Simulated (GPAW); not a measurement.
An input for GPAW 26.7.0 (WO3 (Pm-3m)):

```python
import json
import numpy as np
from gpaw.mpi import world
from gpaw.response.g0w0 import G0W0

gw = G0W0('full.gpw',
    filename='gw',
    kpts=[0, 9],
    bands=(14, 18),
    ecut=120,
    nbands=164,
    integrate_gamma='WS',
    frequencies={'type': 'nonlinear', 'domega0': 0.1, 'omega2': 15.0},
    eta=0.1,
    nblocksmax=True)
gw.calculate()
res = {mode: {k: v for k, v in r.items() if k != 'sigma_eskwn'}
       for mode, r in gw.all_results.items()}

if world.rank == 0:
    with open('result.json', 'w') as f:
        json.dump(res, f, default=lambda x: x.tolist())
```

```sh
mpirun -n 4 gpaw python run.py
```

The stored states that it reads are on a 4×4×4 mesh. Symmetry: Pm-3m, No. 221, cubic system. The conventional cell has a = 3.806 Å, b = 3.806 Å, c = 3.806 Å, α = 90.00°, β = 90.00°, γ = 90.00°. W has 6 O at 1.90 Å nearest. Nearest to O lie 2 W at 1.90 Å. Farther neighbours and most contacts between anions are not listed.

How long will it take on 4 MPI ranks of Arm Neoverse V2, shared host, and how much memory?

It took 97 s; on shared hardware allow 48 s to 3.2 min. Peak host memory was 1.8 GiB.

The screening grows as filled bands × empty bands × pairs of k points, times the square of the screening basis for the matrix.

[Paths, hosts, dates, memory and timing lines, banners, echoed tables and standing remarks are left out of the program output.]

[Logs are printed without paths, hosts, clocks, repeated set-up lines and the standing remarks that a program may print on its own settings, such as how far it seeks lower states.]

[Runs of the session that timed out or met a known fault of the program may be left out.]

[Hosts, paths, dates, database ids (printed as entryN), source tags and the programs' standing remarks are cut or masked in the printed files.]
